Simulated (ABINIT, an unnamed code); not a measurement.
# How the form of the self-energy moves the gap of Cl (Cmce)

Aim: compare treatments of exchange, screening and correlation for the gap of Cl (Cmce).

Main program and level: ABINIT 10.8.3; PBE and many-body steps on it, plane waves.

## Step 1: The structure

It takes space group Cmce (No. 64, orthorhombic). The conventional cell has a = 6.290 Å, b = 4.500 Å, c = 8.210 Å, α = 90.00°, β = 90.00°, γ = 90.00°. Nearest to Cl lie 1 Cl at 2.02 Å.

The cell and positions come from the Crystallography Open Database and are kept as given unless a step says otherwise.

## Step 2: Empty states on the mesh, 4×4×1 mesh, 222 bands

This step: ABINIT 10.8.3; DFT, PBE, plane waves, norm-conserving pseudopotentials.

The sums over transitions need many empty states on a uniform mesh; this step solves for them.

run.abi reads:

```
acell 3*1.0 Angstrom
rprim 
  3.145000000000 -2.250000000000 0.000000000000
  3.145000000000 2.250000000000 0.000000000000
  0.000000000000 0.000000000000 8.210000000000
ntypat 1
znucl 17
natom 4
typat 1 1 1 1
xred 
  0.870000000000 0.130000000000 0.100000000000
  0.630000000000 0.370000000000 0.600000000000
  0.130000000000 0.870000000000 0.900000000000
  0.370000000000 0.630000000000 0.400000000000
pp_dirpath "pseudos"
pseudos "Cl.upf"
ecut 25
ngkpt 4 4 1
nshiftk 1
shiftk 0 0 0
kptopt 1
chksymbreak 0
iscf -2
irdden 1
istwfk *1
nband 222
nbdbuf 20
tolwfr 1e-09
nstep 60
prtvol 0
indata_prefix "in"
outdata_prefix "out"
tmpdata_prefix "tmp"
```

Run with:

```sh
> OMP_NUM_THREADS=1 mpirun -n 4 abinit run.abi > log
```

Numbers of over 12 decimals in the logs are rounded to 6 here.

The log of the run:

```text
.Version 10.8.3 of ABINIT. v10.8.2 released Aug 2026.

 Symmetries : space group Cm c a (# 64); Bravais oC (1-face-center ortho.)
[... echo of the input left out ...]
== DATASET  1 ==================================================================
-   mpi_nproc: 4, omp_nthreads: 1 (-1 if OMP is not activated)

--- !DatasetInfo
iteration_state: {dtset: 1, }
dimensions: {natom: 4, nkpt: 7, mband: 222, nsppol: 1, nspinor: 1, nspden: 1, mpw: 4689, }
cutoff_energies: {ecut:  25.0, pawecutdg:  -1.0, }
[...]
2.77136    2.78751    2.80373    2.80383    2.80993    2.82451    2.82457    2.82656
   2.83195    2.84388    2.84518    2.85232    2.85275    2.87123    2.88282    2.88811
   2.91026    2.91097    2.91229    2.95392    2.95556    3.00037
 prteigrs : prtvol=0 or 1, do not print more k-points.

== END DATASET(S) ==============================================================
================================================================================

 -outvars: echo values of variables after computation  --------
            nband         222
             nkpt           7
          spgroup          64
 [... the other variables as echoed above ...]

 Calculation completed.
```

It took 83 s on 4 MPI ranks of Intel Xeon Platinum 8488C (Sapphire Rapids), shared host; peak memory 0.46 GiB.

This step gave:

```yaml
gap: 2.469 eV
k_of_the_valence_top: 0.5, 0.5, 0
k_of_the_conduction_bottom: 0, 0, 0
least_direct_gap: 2.525 eV
k_points_computed: 7
lowest_point_of_the_top_converged_band_above_the_valence_top: 75.1355 eV
```

On this mesh the gap is 2.469 eV.

The density comes from a self-consistent run that is not shown.

## Step 3: Screening, 4×4×1 mesh, 91 bands, screening to 114.3 eV

The RPA dielectric matrix is built and inverted for each q.

This step: RPA screening on PBE, plane waves, norm-conserving pseudopotentials.

Edit run.abi of step 2 so:

```diff
@@ -22,10 +22,11 @@
 chksymbreak 0
-iscf -2
-irdden 1
 istwfk *1
-nband 222
-nbdbuf 20
-tolwfr 1e-09
-nstep 60
-prtvol 0
+occopt 1
+irdwfk 1
+optdriver 3
+nband 91
+ecuteps 4.2
+inclvkb 2
+awtr 1
+symchi 1
 indata_prefix "in"
```

The log of the run:

```text
.Version 10.8.3 of ABINIT. v10.8.2 released Aug 2026.

 Symmetries : space group Cm c a (# 64); Bravais oC (1-face-center ortho.)
[... echo of the input left out ...]
== DATASET  1 ==================================================================
-   mpi_nproc: 4, omp_nthreads: 1 (-1 if OMP is not activated)

--- !DatasetInfo
iteration_state: {dtset: 1, }
dimensions: {natom: 4, nkpt: 7, mband: 91, nsppol: 1, nspinor: 1, nspden: 1, mpw: 4689, }
cutoff_energies: {ecut:  25.0, pawecutdg:  -1.0, }
electrons: {nelect:   2.80000000E+01, charge:   0.00000000E+00, occopt:   1.00000000E+00, tsmear:   1.00000000E-02, }

 SCREENING: Calculation of the susceptibility and dielectric matrices

 Based on a program developped by R.W. Godby, V. Olevano, G. Onida, and L. Reining.
 Incorporated in ABINIT by V. Olevano, G.-M. Rignanese, and M. Torrent.
.Using double precision arithmetic ; gwpc =  8

[... cell and pseudopotentials left out ...]
--------------------------------------------------------------------------------

 ==== K-mesh for the wavefunctions ====
 Number of points in the irreducible wedge :     7
[... list of points left out ...]
 Together with  8 symmetry operations and time-reversal symmetry
 yields    16 points in the full Brillouin Zone.

 ==== Q-mesh for the screening function ====
 Number of points in the irreducible wedge :     7
[... list of points left out ...]
 Together with  8 symmetry operations and time-reversal symmetry
 yields    16 points in the full Brillouin Zone.

 setmesh: FFT mesh size selected  =    24x   24x   50
          total number of points  =        28800

 vcoul_init : cutoff-mode = AUXILIARY_FUNCTION
 q-points for optical limit:   1
     1)      0.000010    0.000020    0.000030

- screening: taking advantage of time-reversal symmetry
- Maximum band index for partially occupied states nbvw = 14
- Remaining bands to be divided among processors   nbcw = 77
- Number of bands treated by each node ~19

 Number of electrons calculated from density =   28.0000; Expected =   28.0000
 average of density, n =  0.035710
 r_s =    1.8838
 omega_plasma =   18.2284 [eV]

 calculating chi0 at frequencies [eV] :
  1    0.000000E+00    0.000000E+00
  2    0.000000E+00    1.822838E+01

--------------------------------------------------------------------------------
  q-point number  1        q = ( 0.000000, 0.000000, 0.000000) [r.l.u.]
--------------------------------------------------------------------------------
[... chi0 elements left out ...]
 For q-point:  0.000010 0.000020 0.000030
  dielectric constant =   2.6766
  dielectric constant without local fields =   3.3072

  Average fulfillment of the sum rule on Im[epsilon] for q-point    1 :     64.27  [%]
[... wings left out ...]
  q-point number  2        q = ( 0.250000, 0.000000, 0.000000) [r.l.u.]
--------------------------------------------------------------------------------
[... chi0 elements left out ...]
  Average fulfillment of the sum rule on Im[epsilon] for q-point    2 :     69.93  [%]

 [... 5 further q-points ...]
```

Elapsed: 21 s, on 4 MPI ranks; peak memory 0.85 GiB; 84 s of CPU time.

This step gave:

```
ε∞ with local fields, on this mesh, along the program's q direction : 2.677
the same without local fields                                       : 3.307
plasma frequency                                                    : 18.23 eV
plane waves in the screening matrix                                 : 329
```

Local fields lower ε∞ by 19 %. On a Γ-centred mesh this coarse the value itself is usually too large, while a short band sum pulls it down.

## Step 4: G0W0, Godby-Needs plasmon pole

The self-energy is evaluated for the states that the input lists, and the levels follow from it, in one-shot runs by the linearised quasiparticle equation.

This step: G0W0 on PBE, plane waves, norm-conserving pseudopotentials.

Edit run.abi of step 3 so:

```diff
@@ -25,8 +25,17 @@
 irdwfk 1
-optdriver 3
+optdriver 4
 nband 91
+gwcalctyp 0
+ecutsigx 25
+symsigma 1
+nkptgw 2
+kptgw 
+  0.5000000000 0.5000000000 0.0000000000
+  0.0000000000 0.0000000000 0.0000000000
+bdgw 
+  13 16
+  13 16
 ecuteps 4.2
-inclvkb 2
-awtr 1
-symchi 1
+irdscr 1
+ppmodel 1
 indata_prefix "in"
```

The log of the run:

```text
.Version 10.8.3 of ABINIT. v10.8.2 released Aug 2026.

 Symmetries : space group Cm c a (# 64); Bravais oC (1-face-center ortho.)
[... echo of the input left out ...]
== DATASET  1 ==================================================================
-   mpi_nproc: 4, omp_nthreads: 1 (-1 if OMP is not activated)

--- !DatasetInfo
iteration_state: {dtset: 1, }
dimensions: {natom: 4, nkpt: 7, mband: 91, nsppol: 1, nspinor: 1, nspden: 1, mpw: 4689, }
cutoff_energies: {ecut:  25.0, pawecutdg:  -1.0, }
electrons: {nelect:   2.80000000E+01, charge:   0.00000000E+00, occopt:   1.00000000E+00, tsmear:   1.00000000E-02, }

 SIGMA: Calculation of the GW corrections

 Based on a program developped by R.W. Godby, V. Olevano, G. Onida, and L. Reining.
 Incorporated in ABINIT by V. Olevano, G.-M. Rignanese, and M. Torrent.
.Using double precision arithmetic ; gwpc =  8

[... cell and pseudopotentials left out ...]
--------------------------------------------------------------------------------

 ==== K-mesh for the wavefunctions ====
 Number of points in the irreducible wedge :     7
[... list of points left out ...]
 Together with  8 symmetry operations and time-reversal symmetry
 yields    16 points in the full Brillouin Zone.

 ==== Q-mesh for screening function ====
 Number of points in the irreducible wedge :     7
[... list of points left out ...]
 Together with  8 symmetry operations and time-reversal symmetry
 yields    16 points in the full Brillouin Zone.

 vcoul_init : cutoff-mode = AUXILIARY_FUNCTION
 q-points for optical limit:   1
     1)      0.000010    0.000020    0.000030
 setmesh: FFT mesh size selected  =    36x   36x   72
          total number of points  =        93312

 Number of electrons calculated from density =   28.0000; Expected =   28.0000
 average of density, n =  0.035710
 r_s =    1.8838
 omega_plasma =   18.2284 [eV]

 === KS Band Gaps ===
  >>>> For spin  1
   Minimum direct gap =   2.5251 [eV], located at k-point      :   0.0000  0.0000  0.0000
   Fundamental gap    =   2.4691 [eV], Top of valence bands at :   0.5000  0.5000  0.0000
                                       Bottom of conduction at :   0.0000  0.0000  0.0000
 SIGMA fundamental parameters:
 PLASMON POLE MODEL  1
 number of plane-waves for SigmaX                 4675
 number of plane-waves for SigmaC and W            329
 number of plane-waves for wavefunctions          4675
 number of bands                                    91
 number of independent spin polarizations            1
 number of spinorial components                      1
 number of k-points in IBZ                           7
 number of q-points in IBZ                           7
 number of symmetry operations                       8
 number of k-points in BZ                           16
 number of q-points in BZ                           16
 number of frequencies for dSigma/dE                 9
 frequency step for dSigma/dE [eV]                0.25
 number of omega for Sigma on real axis              0
 max omega for Sigma on real axis  [eV]           0.00
 zcut for avoiding poles [eV]                     0.10

 EPSILON^-1 parameters (SCR file):
 dimension of the eps^-1 matrix on file            329
 dimension of the eps^-1 matrix used               329
 number of plane-waves for wavefunctions          4675
 number of bands                                    91
 number of q-points in IBZ                           7
 number of frequencies                               2
 number of real frequencies                          1
 number of imag frequencies                          1

 matrix elements of self-energy operator (all in [eV])

 Perturbative Calculation

--- !SelfEnergy_ee
iteration_state: {dtset: 1, }
kpoint     : [   0.500,    0.500,    0.000, ]
spin       : 1
KS_gap     :    2.546
QP_gap     :    5.843
Delta_QP_KS:    3.297
data: !SigmaeeData |
     Band     E0 <VxcDFT>   SigX SigC(E0)      Z dSigC/dE  Sig(E)    E-E0       E
       13  -1.186 -14.316 -18.732   2.746   0.792  -0.263 -15.638  -1.322  -2.508
       14  -0.824 -14.673 -19.126   2.730   0.795  -0.258 -16.043  -1.369  -2.193
       15   1.722 -14.111  -8.947  -2.743   0.797  -0.255 -12.183   1.928   3.650
       16   1.912 -14.248  -9.061  -2.717   0.795  -0.258 -12.284   1.964   3.876

--- !SelfEnergy_ee
iteration_state: {dtset: 1, }
kpoint     : [   0.000,    0.000,    0.000, ]
spin       : 1
KS_gap     :    2.525
QP_gap     :    5.745
Delta_QP_KS:    3.220
data: !SigmaeeData |
     Band     E0 <VxcDFT>   SigX SigC(E0)      Z dSigC/dE  Sig(E)    E-E0       E
       13  -0.970 -14.511 -18.996   2.730   0.795  -0.258 -15.907  -1.396  -2.366
       14  -0.880 -14.707 -19.155   2.744   0.794  -0.259 -16.060  -1.353  -2.233
       15   1.645 -13.984  -8.922  -2.723   0.798  -0.253 -12.117   1.867   3.512
       16   2.208 -14.632  -9.221  -2.838   0.791  -0.264 -12.597   2.035   4.243

== END DATASET(S) ==============================================================
================================================================================

 -outvars: echo values of variables after computation  --------
           etotal      0.0000000000E+00
            nband          91
             nkpt           7
          spgroup          64
 [... the other variables as echoed above ...]

 Calculation completed.
```

Elapsed: 7.8 s, on 4 MPI ranks; peak memory 0.84 GiB.

This step gave:

```
G0W0 gap on the points computed              : 5.705 eV
starting gap on the mesh                     : 2.469 eV
k of the valence top                         : 0.5, 0.5, 0
k of the conduction bottom                   : 0, 0, 0
Z at the valence top                         : 0.795
Z at the conduction bottom                   : 0.798
least direct G0W0 gap on the computed points : 5.745 eV
```

The gap on the mesh goes from 2.47 eV to 5.71 eV, a correction of +3.24 eV.

## Step 5: G0W0, Engel-Farid plasmon pole

Edit run.abi of step 4 so:

```diff
@@ -39,3 +39,3 @@
 irdscr 1
-ppmodel 1
+ppmodel 4
 indata_prefix "in"
```

The log of the run:

```text
.Version 10.8.3 of ABINIT. v10.8.2 released Aug 2026.

 Symmetries : space group Cm c a (# 64); Bravais oC (1-face-center ortho.)
[... echo of the input left out ...]
== DATASET  1 ==================================================================
-   mpi_nproc: 4, omp_nthreads: 1 (-1 if OMP is not activated)

--- !DatasetInfo
iteration_state: {dtset: 1, }
dimensions: {natom: 4, nkpt: 7, mband: 91, nsppol: 1, nspinor: 1, nspden: 1, mpw: 4689, }
cutoff_energies: {ecut:  25.0, pawecutdg:  -1.0, }
electrons: {nelect:   2.80000000E+01, charge:   0.00000000E+00, occopt:   1.00000000E+00, tsmear:   1.00000000E-02, }

 SIGMA: Calculation of the GW corrections

 Based on a program developped by R.W. Godby, V. Olevano, G. Onida, and L. Reining.
 Incorporated in ABINIT by V. Olevano, G.-M. Rignanese, and M. Torrent.
.Using double precision arithmetic ; gwpc =  8

[... cell and pseudopotentials left out ...]
--------------------------------------------------------------------------------

 ==== K-mesh for the wavefunctions ====
 Number of points in the irreducible wedge :     7
[... list of points left out ...]
 Together with  8 symmetry operations and time-reversal symmetry
 yields    16 points in the full Brillouin Zone.

 ==== Q-mesh for screening function ====
 Number of points in the irreducible wedge :     7
[... list of points left out ...]
 Together with  8 symmetry operations and time-reversal symmetry
 yields    16 points in the full Brillouin Zone.

 vcoul_init : cutoff-mode = AUXILIARY_FUNCTION
 q-points for optical limit:   1
     1)      0.000010    0.000020    0.000030
 setmesh: FFT mesh size selected  =    36x   36x   72
          total number of points  =        93312

 Number of electrons calculated from density =   28.0000; Expected =   28.0000
[...]
number of omega for Sigma on real axis              0
 max omega for Sigma on real axis  [eV]           0.00
 zcut for avoiding poles [eV]                     0.10

 EPSILON^-1 parameters (SCR file):
 dimension of the eps^-1 matrix on file            329
 dimension of the eps^-1 matrix used               329
 number of plane-waves for wavefunctions          4675
 number of bands                                    91
 number of q-points in IBZ                           7
 number of frequencies                               2
 number of real frequencies                          1
 number of imag frequencies                          1

 matrix elements of self-energy operator (all in [eV])

 Perturbative Calculation

--- !SelfEnergy_ee
iteration_state: {dtset: 1, }
kpoint     : [   0.500,    0.500,    0.000, ]
spin       : 1
KS_gap     :    2.546
QP_gap     :    5.959
Delta_QP_KS:    3.413
data: !SigmaeeData |
     Band     E0 <VxcDFT>   SigX SigC(E0)      Z dSigC/dE  Sig(E)    E-E0       E
       13  -1.186 -14.316 -18.732   2.573   0.801  -0.249 -15.791  -1.476  -2.662
       14  -0.824 -14.673 -19.126   2.562   0.803  -0.245 -16.191  -1.518  -2.342
       15   1.722 -14.111  -8.947  -2.811   0.805  -0.242 -12.215   1.895   3.617
[...]
--- !SelfEnergy_ee
iteration_state: {dtset: 1, }
kpoint     : [   0.000,    0.000,    0.000, ]
spin       : 1
KS_gap     :    2.525
QP_gap     :    5.857
Delta_QP_KS:    3.332
data: !SigmaeeData |
     Band     E0 <VxcDFT>   SigX SigC(E0)      Z dSigC/dE  Sig(E)    E-E0       E
[...]
15   1.645 -13.984  -8.922  -2.795   0.808  -0.238 -12.154   1.830   3.476
       16   2.208 -14.632  -9.221  -2.899   0.799  -0.251 -12.624   2.008   4.215

== END DATASET(S) ==============================================================
================================================================================

 -outvars: echo values of variables after computation  --------
           etotal      0.0000000000E+00
            nband          91
             nkpt           7
          spgroup          64
 [... the other variables as echoed above ...]

 Calculation completed.
```

Run time: 5.5 s. Hardware: 4 MPI ranks; peak memory 0.71 GiB.

Numbers from this step:

```
G0W0 gap on the points computed              : 5.818 eV
starting gap on the mesh                     : 2.469 eV
k of the valence top                         : 0.5, 0.5, 0
k of the conduction bottom                   : 0, 0, 0
Z at the valence top                         : 0.803
Z at the conduction bottom                   : 0.808
least direct G0W0 gap on the computed points : 5.858 eV
```

Against G0W0 in ABINIT (4×4×1 mesh, 91 bands, screening to 114.3 eV, Godby-Needs plasmon pole), the gap moves by +0.113 eV.

## Step 6: G0W0, Hybertsen-Louie plasmon pole

Edit run.abi of step 5 so:

```diff
@@ -39,3 +39,3 @@
 irdscr 1
-ppmodel 4
+ppmodel 2
 indata_prefix "in"
```

The log of the run:

```text
.Version 10.8.3 of ABINIT. v10.8.2 released Aug 2026.

 Symmetries : space group Cm c a (# 64); Bravais oC (1-face-center ortho.)
[... echo of the input left out ...]
== DATASET  1 ==================================================================
-   mpi_nproc: 4, omp_nthreads: 1 (-1 if OMP is not activated)

--- !DatasetInfo
iteration_state: {dtset: 1, }
dimensions: {natom: 4, nkpt: 7, mband: 91, nsppol: 1, nspinor: 1, nspden: 1, mpw: 4689, }
cutoff_energies: {ecut:  25.0, pawecutdg:  -1.0, }
[...]
Band     E0 <VxcDFT>   SigX SigC(E0)      Z dSigC/dE  Sig(E)    E-E0       E
[...]
15   1.645 -13.984  -8.922  -3.007   0.840  -0.190 -12.257   1.727   3.372
       16   2.208 -14.632  -9.221  -3.095   0.836  -0.196 -12.696   1.936   4.144

== END DATASET(S) ==============================================================
================================================================================

 -outvars: echo values of variables after computation  --------
           etotal      0.0000000000E+00
            nband          91
             nkpt           7
          spgroup          64
 [... the other variables as echoed above ...]

 Calculation completed.
```

The job ended after 7.7 s (4 MPI ranks; peak memory 0.81 GiB; 30 s of CPU time).

Numbers from this step:

```yaml
g0w0_gap_on_the_points_computed: 5.793 eV
starting_gap_on_the_mesh: 2.469 eV
k_of_the_valence_top: 0.5, 0.5, 0
k_of_the_conduction_bottom: 0, 0, 0
least_direct_g0w0_gap_on_the_computed_points: 5.838 eV
```

Against G0W0 in ABINIT (4×4×1 mesh, 91 bands, screening to 114.3 eV, Godby-Needs plasmon pole), the gap moves by +0.088 eV.

(Continued in part 2 of 2.)

[Paths, hosts, dates, memory and timing lines, banners, echoed tables and standing remarks are left out of the program output.]

[Logs are printed without paths, hosts, clocks, repeated set-up lines and the standing remarks that a program may print on its own settings, such as how far it seeks lower states.]

[Runs of the session that timed out or met a known fault of the program may be left out.]

[Hosts, paths, dates, database ids (printed as entryN), source tags and the programs' standing remarks are cut or masked in the printed files.]

[G0W0 gaps are taken among the corrected bands and points alone; a level outside them can change the order at an edge.]

[Where the unnamed code stands beside ABINIT at settings called matched, ABINIT's density can come from a denser mesh and the files from another edition; pairs whose starting gaps differed by over 0.03 eV were left out, so agreement reads better than it is.]
